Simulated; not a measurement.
The system is EuHfO3, space group Pm-3m.

The structure is cubic, space group Pm-3m (No. 221). The conventional cell has a = 4.098 Å, b = 4.098 Å, c = 4.098 Å, α = 90.00°, β = 90.00°, γ = 90.00°. Eu has 12 O at 2.90 Å nearest. Nearest to Hf lie 6 O at 2.05 Å. O has 2 Hf at 2.05 Å and 4 Eu at 2.90 Å nearest. Farther neighbours and most contacts between anions are not listed.

```
Eu Hf O
1.0
     8.19537    0.00000    0.00000
     4.09769    4.09769    0.00000
     4.09769    0.00000    4.09769
Eu Hf O
2 2 6
Direct
  0.75000 0.50000 0.50000
  0.25000 0.50000 0.50000
  0.00000 0.00000 0.00000
  0.50000 0.00000 0.00000
  0.25000 0.00000 0.00000
  0.75000 0.00000 0.00000
  0.75000 0.50000 0.00000
  0.25000 0.50000 0.00000
  0.75000 0.00000 0.50000
  0.25000 0.00000 0.50000
```

Method: PBEsol with U = 6 eV on Eu f; plane-wave spin-polarised DFT, collinear, default PAW files, self-consistent single point. Settings: cutoff 420 eV, 4×8×8 k-mesh, Fermi-Dirac occupations, smearing width 0.05 eV, search for lower states off, initial order antiferro q=(1/2,1/2,1/2) +-, supercell matrix ([2, 0, 0], [1, 1, 0], [1, 0, 1]), start orbitals atoms, PAW set soft 2, starting moments 7 -7 0 0 0 0 0 0 0 0 μB. Functional: PBEsol with U = 6 eV on Eu f. The cell is a computed entry of a database, at its computed volume; whether it is the phase that this substance takes at low temperature was not checked, so the results belong to this structure alone. The program's own search for lower states was off in the run that this rests on. The 4f shell is half filled, so it carries no orbital moment to first order.

Q: Give the site moment at this level of theory.

By Hund's rule a half-filled 4f shell holds seven parallel spins, so Eu carries about 7 μB. Opposed moments of equal size cancel, so the cell has no net moment. Symmetry leaves 3 kinds of site among the 10 atoms, and equivalent atoms carry values of equal size. Of the site moment by atom, the largest in size is 6.88 μB, on Eu1.

Site moment by atom:

```
atom  site moment (μB)
 Eu1              6.88
 Eu2             -6.88
 Hf3              0.00
 Hf4              0.00
  O5              0.00
  O6              0.00
  O7              0.00
  O8              0.00
  O9              0.00
 O10              0.00
```

The run (SCF, PBEsol+U, spin-polarised, EuHfO3, 10 atoms, k-mesh 4×8×8, cutoff 420 eV) took 4 s on 4 threads of Intel Xeon 6975P-C (Granite Rapids), shared host.

[Logs and program files are shortened in this print: banners, set-up blocks, solver, clock and traceback lines can be left out without a mark of their own.]

[Logs are printed without paths, hosts, clocks, repeated set-up lines and the standing remarks that a program may print on its own settings, such as how far it seeks lower states.]

[Hosts, paths, dates, database ids (printed as entryN), source tags and the programs' standing remarks are cut or masked in the printed files.]

[Where a cell is said to come from a database of computed structures, the database is the Materials Project.]
